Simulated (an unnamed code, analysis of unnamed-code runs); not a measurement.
**The self-interstitial Na_i (6-fold void) in Na2WO4 (Fd-3m) at charge −1**

Aim: the structure, spin and electronic states of Na_i (6-fold void) in Na2WO4 (Fd-3m) with charge −1. The model is a cell of 56 host atoms with 1 Na put in.

Program: the unnamed code. Level of theory: plane-wave PAW DFT, PBEsol; relaxation and single points of a defect supercell at fixed charge in a uniform background. Results are calculated unless marked as measured.

## Step 1: Set-up

The cell holds 57 atoms: 17 Na, 8 W and 32 O. Its edges and angles: a = 9.109 Å, b = 9.109 Å, c = 9.109 Å, α = 90.0°, β = 90.0°, γ = 90.0°. It derives from Na2WO4 (space group Fd-3m). Nearest the centre at fractional (0.625, 0.398, 0.352): Na57 at 0.00 Å, O31 at 1.99 Å, O52 at 1.99 Å, W19 at 1.99 Å, W24 at 1.99 Å, O39 at 2.20 Å, O53 at 2.20 Å, O35 at 2.39 Å. The cell carries charge −1.

Screening for the image-charge correction: ε∞ = 2.86, ε0 = 6.10, from a response run on this crystal (DFPT, PBEsol) at that run's own cell.

The cell's shortest repeat is 9.1 Å.

## Step 2: Geometry, PBEsol

Each atom starts 0.05 Å or so off its site in a random direction: a symmetric start keeps its symmetry, and would miss off-centre moves and Jahn–Teller distortions. Forces are taken at the zone centre alone. The cell holds 1 electron more than the neutral one, with a uniform background that keeps it neutral on the whole.

The input, qm1.relax_smeared/input.yaml:

```yaml
crystal:
  lattice:
    - [9.10882359, 0.0, 0.0]
    - [0.0, 9.10882359, 0.0]
    - [0.0, 0.0, 9.10882359]
  atoms:
    - { symbol: Na, position: [0.125, 0.375, 0.375] }
    - { symbol: Na, position: [0.125, 0.875, 0.875] }
    - { symbol: Na, position: [0.625, 0.375, 0.875] }
    - { symbol: Na, position: [0.625, 0.875, 0.375] }
    - { symbol: Na, position: [0.375, 0.125, 0.375] }
    - { symbol: Na, position: [0.375, 0.625, 0.875] }
    - { symbol: Na, position: [0.875, 0.125, 0.875] }
    - { symbol: Na, position: [0.875, 0.625, 0.375] }
    - { symbol: Na, position: [0.375, 0.375, 0.125] }
    - { symbol: Na, position: [0.375, 0.875, 0.625] }
    - { symbol: Na, position: [0.875, 0.375, 0.625] }
    - { symbol: Na, position: [0.875, 0.875, 0.125] }
    - { symbol: Na, position: [0.125, 0.125, 0.125] }
    - { symbol: Na, position: [0.125, 0.625, 0.625] }
    - { symbol: Na, position: [0.625, 0.125, 0.625] }
    - { symbol: Na, position: [0.625, 0.625, 0.125] }
    - { symbol: W, position: [0.25, 0.25, 0.75] }
    - { symbol: W, position: [0.25, 0.75, 0.25] }
    - { symbol: W, position: [0.75, 0.25, 0.25] }
    - { symbol: W, position: [0.75, 0.75, 0.75] }
    - { symbol: W, position: [0.0, 0.0, 0.5] }
    - { symbol: W, position: [0.0, 0.5, 0.0] }
    - { symbol: W, position: [0.5, 0.0, 0.0] }
    - { symbol: W, position: [0.5, 0.5, 0.5] }
    - { symbol: O, position: [0.36327612, 0.13672388, 0.63672388] }
    - { symbol: O, position: [0.36327612, 0.63672388, 0.13672388] }
    - { symbol: O, position: [0.86327612, 0.13672388, 0.13672388] }
    - { symbol: O, position: [0.86327612, 0.63672388, 0.63672388] }
    - { symbol: O, position: [0.13672388, 0.36327612, 0.63672388] }
    - { symbol: O, position: [0.13672388, 0.86327612, 0.13672388] }
    - { symbol: O, position: [0.63672388, 0.36327612, 0.13672388] }
    - { symbol: O, position: [0.63672388, 0.86327612, 0.63672388] }
    - { symbol: O, position: [0.13672388, 0.13672388, 0.86327612] }
    - { symbol: O, position: [0.13672388, 0.63672388, 0.36327612] }
    - { symbol: O, position: [0.63672388, 0.13672388, 0.36327612] }
    - { symbol: O, position: [0.63672388, 0.63672388, 0.86327612] }
    - { symbol: O, position: [0.36327612, 0.36327612, 0.86327612] }
    - { symbol: O, position: [0.36327612, 0.86327612, 0.36327612] }
    - { symbol: O, position: [0.86327612, 0.36327612, 0.36327612] }
    - { symbol: O, position: [0.86327612, 0.86327612, 0.86327612] }
    - { symbol: O, position: [0.38672388, 0.11327612, 0.11327612] }
    - { symbol: O, position: [0.38672388, 0.61327612, 0.61327612] }
    - { symbol: O, position: [0.88672388, 0.11327612, 0.61327612] }
    - { symbol: O, position: [0.88672388, 0.61327612, 0.11327612] }
    - { symbol: O, position: [0.11327612, 0.38672388, 0.11327612] }
    - { symbol: O, position: [0.11327612, 0.88672388, 0.61327612] }
    - { symbol: O, position: [0.61327612, 0.38672388, 0.61327612] }
    - { symbol: O, position: [0.61327612, 0.88672388, 0.11327612] }
    - { symbol: O, position: [0.11327612, 0.11327612, 0.38672388] }
    - { symbol: O, position: [0.11327612, 0.61327612, 0.88672388] }
    - { symbol: O, position: [0.61327612, 0.11327612, 0.88672388] }
    - { symbol: O, position: [0.61327612, 0.61327612, 0.38672388] }
    - { symbol: O, position: [0.38672388, 0.38672388, 0.38672388] }
    - { symbol: O, position: [0.38672388, 0.88672388, 0.88672388] }
    - { symbol: O, position: [0.88672388, 0.38672388, 0.88672388] }
    - { symbol: O, position: [0.88672388, 0.88672388, 0.38672388] }
  supercell: [1, 1, 1]
  defects:
    - { interstitial: { symbol: Na, position: [0.625, 0.398085, 0.351915] } }
total_charge: -1
basis:
  ecutwfc: 420
  xc_grid: 2
hamiltonian:
  xc: pbesol
  pseudopotentials: { kind: paw, paw: { folder: soft_1 }, xc_functional: pbe }
kpoints:
  mp_grid: { grid: [1, 1, 1] }
scf:
  occupations: { method: fermi_dirac, width: 0.01 }
  max_iter: 80
output:
  forces: true
  charged_corrections: { epsilon: 2.86, static_epsilon: 6.1 }
relax:
  f_tol: 0.01
  max_steps: 80
  random_displacement: { amplitude: 0.05, seed: 3670 }
checkpoint:
  write: "../qm1.relax_smeared.run"
  compress: false
  write_wavefunctions: true
  write_every: 100000
```

The run is started by

```bash
dft run input.yaml --threads 4 --pin off --max-ram 7536MiB --backend cpu --events-out ev --progress --plain --runs-dir out
```

Numbers of over 12 decimals in the logs are rounded to 6 here.

What it wrote:

```text
[... repeated set-up lines and file paths are left out, and long positions are rounded to six places ...]
Engine: dft, aarch64-unknown-linux-gnu
Pseudopotentials: kind: paw
Pseudopotential: Na, paw, valence charge 9, recommended cutoff 420 eV (normal), soft_1/Na.paw
Pseudopotential: W, paw, valence charge 14, recommended cutoff 420 eV (normal), soft_1/W.paw
Pseudopotential: O, paw, valence charge 6, recommended cutoff 420 eV (normal), soft_1/O.paw
Functional definition: PBEsol
  exchange = pbesol_x
  correlation = pbesol_c
Crystal: 57 atoms, lattice volume = 755.765 Å³
Basis set: ecut = 420 eV, 14771 PW (Γ), exchange–correlation on 128×128×128 points (8 copies of the dense FFT grid, shifted against one another)
Bands: 286, of which v1, the nominal top of the filled ones, is band 229 counted from 1 (228 counted from 0)
Symmetry: 1 space group operations
k-points: 1
Non-local potential: Na, projectors of the file, l = 0: 3, l = 1: 2, l = 2: 1
Non-local potential: W, projectors of the file, l = 0: 3, l = 1: 2, l = 2: 2, l = 3: 1
Non-local potential: O, projectors of the file, l = 0: 2, l = 1: 2, l = 2: 1
PAW form: soft (Blöchl's): semilocal exchange-correlation on the pseudo side does not see the compensation charge
PAW frozen core: Na, regenerated for the run's functional, and the local potential with it (the file was generated under x = pbe(κ = 0.804, μ = 0.219515), c = pbe(β = 0.066725))
PAW frozen core: W, regenerated for the run's functional, and the local potential with it (the file was generated under x = pbe(κ = 0.804, μ = 0.219515), c = pbe(β = 0.066725))
PAW frozen core: O, regenerated for the run's functional, and the local potential with it (the file was generated under x = pbe(κ = 0.804, μ = 0.219515), c = pbe(β = 0.066725))
PAW one-centre angular grid: Na, 110 points (default); XC on 64 Gauss nodes
PAW one-centre angular grid: W, 590 points (default); XC on 64 Gauss nodes
PAW one-centre angular grid: O, 110 points (default); XC on 64 Gauss nodes
Initial density: superposition of atomic densities (chi_scale 0.1, normalization cell, long waves kept (reshape's long-wave potential 0.39 eV rms))
Initial wavefunctions: pseudopotential atomic-orbital guess
Functional: x = pbesol(κ = 0.804, μ = 0.123457), c = pbesol(β = 0.046)
SCF iter   1: F=—  HF=-125158.353543 eV  |F-HF|=—  |Δ(HF+E_count)|=         —  Δρ=1.01e-1  dr2=1.35e2  ethr=3.10e-3  ⟨swp⟩=6.0  Hψ=1067  notcnv=0
preconditioner: auto → Resta (q_TF=auto, 2.510 Å⁻¹)  ε∞=3.9  [insulator: Δε(μ)=0.502 eV  Ē_g=12.435 eV  σ=0.010 eV  W_gap=1.00  n_scr=202 (ndim 8)  ℏωp=21.3 eV  f_vac=0.000  D(μ)=0.00/eV (n_scr^D=0)  ε∞_Penn≈3.9]
SCF iter   2: F=—  HF=-125128.184150 eV  |F-HF|=—  |Δ(HF+E_count)|=    3.02e1  Δρ=4.48e-2  dr2=3.38e1  ethr=3.10e-3  ⟨swp⟩=3.0  Hψ=562  notcnv=0  defer=51
SCF iter   3: F=—  HF=-125119.510616 eV  |F-HF|=—  |Δ(HF+E_count)|=    8.67e0  Δρ=2.65e-2  dr2=1.15e1  ethr=3.10e-3  ⟨swp⟩=4.0  Hψ=768  notcnv=0  defer=45
SCF iter   4: F=—  HF=-125119.324343 eV  |F-HF|=—  |Δ(HF+E_count)|=   1.86e-1  Δρ=1.25e-2  dr2=1.43e0  ethr=2.50e-3  ⟨swp⟩=6.0  Hψ=592  notcnv=0  defer=46
SCF iter   5: F=—  HF=-125119.167660 eV  |F-HF|=—  |Δ(HF+E_count)|=   1.57e-1  Δρ=1.87e-2  dr2=6.04e0  ethr=3.13e-4  ⟨swp⟩=4.0  Hψ=362  notcnv=0  defer=46  recentre
SCF iter   6: F=—  HF=-125119.103706 eV  |F-HF|=—  |Δ(HF+E_count)|=   6.40e-2  Δρ=7.84e-3  dr2=6.88e-1  ethr=3.13e-4  ⟨swp⟩=2.0  Hψ=243  notcnv=0  defer=46
SCF iter   7: F=—  HF=-125118.992106 eV  |F-HF|=—  |Δ(HF+E_count)|=   1.12e-1  Δρ=4.07e-3  dr2=2.68e-1  ethr=1.50e-4  ⟨swp⟩=5.0  Hψ=689  notcnv=0  defer=45
SCF iter   8: F=—  HF=-125118.953667 eV  |F-HF|=—  |Δ(HF+E_count)|=   3.84e-2  Δρ=3.91e-3  dr2=3.00e-1  ethr=5.84e-5  ⟨swp⟩=3.0  Hψ=358  notcnv=0  defer=45
SCF iter   9: F=—  HF=-125118.936298 eV  |F-HF|=—  |Δ(HF+E_count)|=   1.74e-2  Δρ=3.35e-3  dr2=2.07e-1  ethr=5.84e-5  ⟨swp⟩=3.0  Hψ=249  notcnv=0  defer=45
SCF iter  10: F=—  HF=-125118.995435 eV  |F-HF|=—  |Δ(HF+E_count)|=   5.91e-2  Δρ=1.98e-2  dr2=6.88e0  ethr=4.53e-5  ⟨swp⟩=3.0  Hψ=361  notcnv=0  defer=45  recentre
SCF iter  11: F=—  HF=-125118.941089 eV  |F-HF|=—  |Δ(HF+E_count)|=   5.43e-2  Δρ=2.37e-3  dr2=9.81e-2  ethr=4.53e-5  ⟨swp⟩=3.0  Hψ=342  notcnv=0  defer=45
SCF iter  12: F=—  HF=-125118.940482 eV  |F-HF|=—  |Δ(HF+E_count)|=   6.07e-4  Δρ=2.35e-3  dr2=9.59e-2  ethr=2.14e-5  ⟨swp⟩=1.0  Hψ=241  notcnv=0  defer=45
SCF iter  13: F=—  HF=-125118.933071 eV  |F-HF|=—  |Δ(HF+E_count)|=   7.41e-3  Δρ=2.00e-3  dr2=6.97e-2  ethr=2.09e-5  ⟨swp⟩=2.0  Hψ=246  notcnv=0  defer=45
SCF iter  14: F=—  HF=-125118.927271 eV  |F-HF|=—  |Δ(HF+E_count)|=   5.80e-3  Δρ=1.40e-3  dr2=3.45e-2  ethr=1.52e-5  ⟨swp⟩=2.0  Hψ=246  notcnv=0  defer=45
SCF iter  15: F=—  HF=-125118.931321 eV  |F-HF|=—  |Δ(HF+E_count)|=   4.05e-3  Δρ=5.16e-3  dr2=4.75e-1  ethr=7.54e-6  ⟨swp⟩=3.0  Hψ=358  notcnv=0  defer=45  recentre
SCF iter  16: F=—  HF=-125118.926120 eV  |F-HF|=—  |Δ(HF+E_count)|=   5.20e-3  Δρ=1.69e-3  dr2=5.09e-2  ethr=7.54e-6  ⟨swp⟩=1.0  Hψ=241  notcnv=0  defer=45
SCF iter  17: F=—  HF=-125118.925377 eV  |F-HF|=—  |Δ(HF+E_count)|=   7.44e-4  Δρ=6.27e-4  dr2=6.88e-3  ethr=7.54e-6  ⟨swp⟩=2.0  Hψ=242  notcnv=0  defer=45
SCF iter  18: F=—  HF=-125118.925151 eV  |F-HF|=—  |Δ(HF+E_count)|=   2.26e-4  Δρ=2.89e-4  dr2=1.54e-3  ethr=1.50e-6  ⟨swp⟩=2.0  Hψ=242  notcnv=0  defer=45
SCF iter  19: F=—  HF=-125118.933498 eV  |F-HF|=—  |Δ(HF+E_count)|=   8.35e-3  Δρ=9.29e-4  dr2=1.57e-2  ethr=3.36e-7  ⟨swp⟩=3.0  Hψ=465  notcnv=0  defer=45
SCF iter  20: F=—  HF=-125118.933431 eV  |F-HF|=—  |Δ(HF+E_count)|=   6.70e-5  Δρ=8.24e-4  dr2=1.23e-2  ethr=3.36e-7  ⟨swp⟩=1.0  Hψ=241  notcnv=0  defer=45
SCF iter  21: F=—  HF=-125118.933175 eV  |F-HF|=—  |Δ(HF+E_count)|=   2.56e-4  Δρ=2.40e-4  dr2=1.04e-3  ethr=3.36e-7  ⟨swp⟩=2.0  Hψ=242  notcnv=0  defer=45
SCF iter  22: F=—  HF=-125118.933153 eV  |F-HF|=—  |Δ(HF+E_count)|=   2.24e-5  Δρ=1.01e-4  dr2=1.84e-4  ethr=2.27e-7  ⟨swp⟩=1.0  Hψ=241  notcnv=0  defer=45
SCF iter  23: F=-125118.933146 eV  HF=-125118.933148 eV  |F-HF|=1.70e-6  |Δ(HF+E_count)|=   4.96e-6  Δρ=1.04e-5  dr2=1.88e-6  ethr=5.46e-10  ⟨swp⟩=4.0  Hψ=860  notcnv=0
SCF 1 converged in 23 iterations: F = -125118.933146 eV  dr2 = 1.88e-6
  greatest PAW one-centre occupation: 1.015 electrons in one spin orbital (limit 2), on the Na atom at site 56 (counted from 0), in its partial waves of l = 1
relax step   1: F+E_penalty+E_count = -125118.93314630 eV  Δ(F+E_penalty+E_count) = +0.000e0 eV  max|allowed force component| = 1.116e1 eV/Å  Δτ_max = 0.0000 Å  (23 SCF iters, dr2 threshold 2.50e-6 eV, accepted)
[...]
relax step  15: F+E_penalty+E_count = -125125.04481807 eV  Δ(F+E_penalty+E_count) = -6.512e-2 eV  max|allowed force component| = 1.970e-1 eV/Å  Δτ_max = 0.1949 Å  (8 SCF iters, dr2 threshold 1.78e-5 eV, accepted)
relax step  16: F+E_penalty+E_count = -125125.12388595 eV  Δ(F+E_penalty+E_count) = -7.907e-2 eV  max|allowed force component| = 1.496e-1 eV/Å  Δτ_max = 0.1918 Å  (8 SCF iters, dr2 threshold 1.32e-5 eV, accepted)
relax step  17: F+E_penalty+E_count = -125125.21219462 eV  Δ(F+E_penalty+E_count) = -8.831e-2 eV  max|allowed force component| = 1.874e-1 eV/Å  Δτ_max = 0.1905 Å  (8 SCF iters, dr2 threshold 1.29e-5 eV, accepted)
relax step  18: F+E_penalty+E_count = -125125.29648505 eV  Δ(F+E_penalty+E_count) = -8.429e-2 eV  max|allowed force component| = 1.958e-1 eV/Å  Δτ_max = 0.1952 Å  (8 SCF iters, dr2 threshold 2.03e-5 eV, accepted)
relax step  19: F+E_penalty+E_count = -125125.38763954 eV  Δ(F+E_penalty+E_count) = -9.115e-2 eV  max|allowed force component| = 2.444e-1 eV/Å  Δτ_max = 0.2000 Å  (7 SCF iters, dr2 threshold 3.83e-5 eV, accepted)
relax step  20: F+E_penalty+E_count = -125125.45016465 eV  Δ(F+E_penalty+E_count) = -6.253e-2 eV  max|allowed force component| = 2.145e-1 eV/Å  Δτ_max = 0.1906 Å  (7 SCF iters, dr2 threshold 5.97e-5 eV, accepted)
relax step  21: F+E_penalty+E_count = -125125.47174387 eV  Δ(F+E_penalty+E_count) = -2.158e-2 eV  max|allowed force component| = 3.266e-1 eV/Å  Δτ_max = 0.0913 Å  (7 SCF iters, dr2 threshold 3.54e-5 eV, accepted)
relax step  22: F+E_penalty+E_count = -125125.49736903 eV  Δ(F+E_penalty+E_count) = -2.563e-2 eV  max|allowed force component| = 8.374e-2 eV/Å  Δτ_max = 0.1056 Å  (6 SCF iters, dr2 threshold 8.21e-5 eV, accepted)
relax step  23: F+E_penalty+E_count = -125125.50357607 eV  Δ(F+E_penalty+E_count) = -6.207e-3 eV  max|allowed force component| = 5.514e-2 eV/Å  Δτ_max = 0.0400 Å  (8 SCF iters, dr2 threshold 4.61e-7 eV, accepted)
relax step  24: F+E_penalty+E_count = -125125.50543744 eV  Δ(F+E_penalty+E_count) = -1.861e-3 eV  max|allowed force component| = 2.125e-2 eV/Å  Δτ_max = 0.0181 Å  (7 SCF iters, dr2 threshold 2.00e-7 eV, accepted)
SCF iter   1: F=—  HF=-125125.507111 eV  |F-HF|=—  |Δ(HF+E_count)|=         —  Δρ=7.91e-4  dr2=4.06e-3  ethr=5.38e-6  ⟨swp⟩=5.0  Hψ=641  notcnv=0  defer=47
SCF iter   2: F=—  HF=-125125.506233 eV  |F-HF|=—  |Δ(HF+E_count)|=   8.78e-4  Δρ=4.47e-4  dr2=9.19e-4  ethr=8.87e-7  ⟨swp⟩=2.0  Hψ=334  notcnv=0  defer=47
SCF iter   3: F=—  HF=-125125.506012 eV  |F-HF|=—  |Δ(HF+E_count)|=   2.22e-4  Δρ=2.51e-4  dr2=4.85e-4  ethr=2.01e-7  ⟨swp⟩=2.0  Hψ=419  notcnv=0  defer=47
SCF iter   4: F=—  HF=-125125.505912 eV  |F-HF|=—  |Δ(HF+E_count)|=   9.91e-5  Δρ=3.74e-5  dr2=1.24e-5  ethr=1.06e-7  ⟨swp⟩=2.0  Hψ=419  notcnv=0  defer=47
SCF iter   5: F=—  HF=-125125.505996 eV  |F-HF|=—  |Δ(HF+E_count)|=   8.40e-5  Δρ=2.50e-5  dr2=3.33e-6  ethr=2.70e-9  ⟨swp⟩=2.0  Hψ=458  notcnv=0  defer=47
SCF iter   6: F=—  HF=-125125.505997 eV  |F-HF|=—  |Δ(HF+E_count)|=   9.44e-7  Δρ=1.21e-5  dr2=8.22e-7  ethr=7.27e-10  ⟨swp⟩=2.0  Hψ=366  notcnv=0  defer=47
SCF iter   7: F=—  HF=-125125.505998 eV  |F-HF|=—  |Δ(HF+E_count)|=   5.04e-7  Δρ=4.08e-6  dr2=1.27e-7  ethr=1.80e-10  ⟨swp⟩=2.0  Hψ=359  notcnv=0  defer=47
SCF iter   8: F=-125125.505998 eV  HF=-125125.505998 eV  |F-HF|=2.97e-9  |Δ(HF+E_count)|=   3.84e-9  Δρ=1.44e-6  dr2=1.42e-8  ethr=2.18e-11  ⟨swp⟩=3.0  Hψ=740  notcnv=0
SCF 25 converged in 8 iterations: F = -125125.505998 eV  dr2 = 1.42e-8
relax step  25: F+E_penalty+E_count = -125125.50599787 eV  Δ(F+E_penalty+E_count) = -5.604e-4 eV  max|allowed force component| = 8.983e-3 eV/Å  Δτ_max = 0.0139 Å  (8 SCF iters, accepted)
NSCF: frozen V_eff on 1 k-points
the band table was solved once a step of the walk had ended and its energy, with any forces and stress, was formed, with the checks that follow a solve (1058 applications of the Hamiltonian). They found nothing against the state; [...]
SCF converged after 8 iterations
Free energy (F): -125125.505998 eV
Harris-Foulkes:  -125125.505998 eV  (|F-HF|=2.97e-9)
Internal energy: -125125.505997 eV  (E = F + TS)
E sigma→0 (E₀):  -125125.505997 eV
Entropy (-TS):   -0.000001 eV (-0.000 meV/atom)
Fermi energy:    9.254482 eV
--- Per-component energies (eV) ---
  E_band       = -5938.083439
  E_kinetic    = 10663.329740
  E_local      = -43151.468282  (includes V_loc(G=0)·N_el)
  E_nonlocal   = 6255.115127
  E_hartree    = 15096.195554
  E_xc         = -5004.862620
  E_vxc        = -5544.801141  (∫ρ·V_xc dr)
  E_paw        = -77446.328402  (= ΣΔE_a)
  E_vpaw       = -4352.673968  (= ΣTr[D̂ρ^β])
  E_aug_tail   = 0.026273  (compensation charges beyond the density's cutoff)
  E_ewald      = -31541.347256
  E_core_change = 3.833870  (= ΣΔE_core)
  E_smearing   = -0.000001  (= −TS)
  E_closure    = -0.000000  (closes the sum)
  E_deformation_potential = -14.437401  (in the stress; not in F)
  Σ components = -125125.505998   (vs F -125125.505998, Δ=0.00e0)
--- Forces (eV/Å), atoms counted from 1 ---
  atom   1  Na     0.00055998    -0.00015644     0.00029121
  atom   2  Na     0.00055987    -0.00115567    -0.00015633
  [... 13 atoms left out ...]
  atom  16  Na     0.00066211    -0.00179093     0.00110719
  [... 2 atoms left out ...]
  atom  19  W      0.00305947     0.00561521    -0.00165753
  [... 4 atoms left out ...]
  atom  24  W      0.00212385     0.00605270    -0.00297506
  [... 6 atoms left out ...]
  atom  31  O     -0.00230630     0.00161719     0.00057430
  [... 3 atoms left out ...]
  atom  35  O     -0.00451902     0.00096495     0.00463314
  [... 3 atoms left out ...]
  atom  39  O      0.00007236    -0.00429566    -0.00144381
  [... 7 atoms left out ...]
  atom  47  O      0.00300936    -0.00162585     0.00158679
  [... 4 atoms left out ...]
  atom  52  O     -0.00492843     0.00144880     0.00008011
  atom  53  O     -0.00188877    -0.00623326    -0.00220250
  [... 3 atoms left out ...]
  atom  57  Na    -0.00445877    -0.00393511     0.00042805
  max |Σ_I F_I| component: 4.54e-5 eV/Å
--- Charged-cell corrections in eV (Makov–Payne, q = -1.000 e, ε = 6.100) ---
  F (periodic)     = -125125.505998  (uncorrected; the corrections below are reported, never added to it)
  E_corr1          = +0.367650  (monopole, q²α_M/2εL)
  F Makov-Payne    = -125125.138348  (F + E_corr1; no measured alignment; for a localised charge, not one spread in a band: unchecked)
  no potential alignment in this run, which stands beside a crystal: run the host's input off dft write-host-input, and read the two finished runs by dft place-levels (neither reads a slab, a wire or a sheet, whose cell leaves a vacuum)
--- Band table (eV) ---
  k-point 0: bands = ["-68.3995", "-68.3984", "-68.3980", "-68.3962", [... 278 left out ...] "14.4169", "14.4214", "14.4669", "14.6085"]
--- Relaxed structure (25 steps of the walk, 25 accepted, 0 SCFs on fresh bases) ---
  F+E_penalty+E_count = -125125.50599787 eV   max|allowed force component| = 8.983e-3 eV/Å
  atoms:
    - { symbol: Na, position: [0.115018, 0.377202, 0.380380] }
    - { symbol: Na, position: [0.121258, 0.872312, 0.874023] }
    [... 13 atoms left out ...]
    - { symbol: Na, position: [0.627929, 0.625561, 0.107410] }
    [... 2 atoms left out ...]
    - { symbol: W, position: [0.744223, 0.216435, 0.245077] }
    [... 4 atoms left out ...]
    - { symbol: W, position: [0.465761, 0.495023, 0.503335] }
    [... 6 atoms left out ...]
    - { symbol: O, position: [0.645688, 0.360905, 0.154141] }
    [... 3 atoms left out ...]
    - { symbol: O, position: [0.618465, 0.114597, 0.354460] }
    [... 3 atoms left out ...]
    - { symbol: O, position: [0.866138, 0.307387, 0.369394] }
    [... 7 atoms left out ...]
    - { symbol: O, position: [0.609809, 0.396136, 0.594475] }
    [... 4 atoms left out ...]
    - { symbol: O, position: [0.556730, 0.617024, 0.379164] }
    - { symbol: O, position: [0.363928, 0.369524, 0.393645] }
    [... 3 atoms left out ...]
    - { symbol: Na, position: [0.772549, 0.523340, 0.373241] }
```

Run time: 2.1 min. Hardware: 4 threads of Arm Neoverse V1, shared host; peak memory 1.1 GiB.

Relaxation path (22 of 25):

| step | energy less that of the first step (eV) | largest force component (eV/Å) |
| --- | --- | --- |
| 1 | 0.0000 | 11.1632 |
| 2 | -3.7526 | 2.9651 |
| 3 | -5.3035 | 0.7592 |
| 4 | -5.9019 | 0.2364 |
| 6 | -5.9546 | 0.1392 |
| 7 | -5.9596 | 0.0843 |
| 8 | -5.9641 | 0.1241 |
| 9 | -5.9695 | 0.1424 |
| 10 | -5.9756 | 0.0946 |
| 11 | -5.9831 | 0.1105 |
| 12 | -5.9942 | 0.1929 |
| 14 | -6.0465 | 0.2283 |
| 15 | -6.1117 | 0.1970 |
| 16 | -6.1907 | 0.1496 |
| 17 | -6.2790 | 0.1874 |
| 18 | -6.3633 | 0.1958 |
| 19 | -6.4545 | 0.2444 |
| 20 | -6.5170 | 0.2145 |
| 22 | -6.5642 | 0.0837 |
| 23 | -6.5704 | 0.0551 |
| 24 | -6.5723 | 0.0213 |
| 25 | -6.5729 | 0.0090 |

The atoms that moved most (Å, from the sites as typed, ahead of the random displacement, the mean shift of all atoms taken out):

| atom | dx | dy | dz | length |
| --- | --- | --- | --- | --- |
| Na57 | 1.344 | 1.136 | 0.199 | 1.771 |
| Na8 | 0.853 | 0.857 | -0.002 | 1.209 |
| O52 | -0.515 | 0.029 | -0.064 | 0.520 |
| O39 | 0.026 | -0.514 | 0.060 | 0.518 |
| O56 | -0.105 | 0.440 | -0.067 | 0.457 |
| O34 | 0.436 | -0.102 | 0.059 | 0.451 |
| W24 | -0.312 | -0.050 | 0.035 | 0.318 |
| W19 | -0.053 | -0.311 | -0.040 | 0.318 |

The largest force component ends at 0.0090 eV/Å, within the tolerance of 0.01 eV/Å. The energy fell by 6.57 eV, counted from the randomly displaced start.

Neighbours of Na57 at the end:

| atom | distance (Å) |
| --- | --- |
| O52 | 2.144 |
| O39 | 2.144 |
| O44 | 2.467 |
| O28 | 2.478 |
| Na8 | 2.527 |
| O31 | 2.740 |
| O47 | 2.757 |
| Na16 | 2.910 |
| Na11 | 2.917 |

[end of part 1 of 3]

[Logs are printed without paths, hosts, clocks, repeated set-up lines and the standing remarks that a program may print on its own settings, such as how far it seeks lower states.]

[Hosts, paths, dates, database ids (printed as entryN), source tags and the programs' standing remarks are cut or masked in the printed files.]

[A defect's name tells the site on which it was built; relaxed atoms can leave that site.]

[For some hosts the program warned that the k-mesh of the response run may be too coarse for force constants and the static dielectric constant; such warnings are not shown here.]
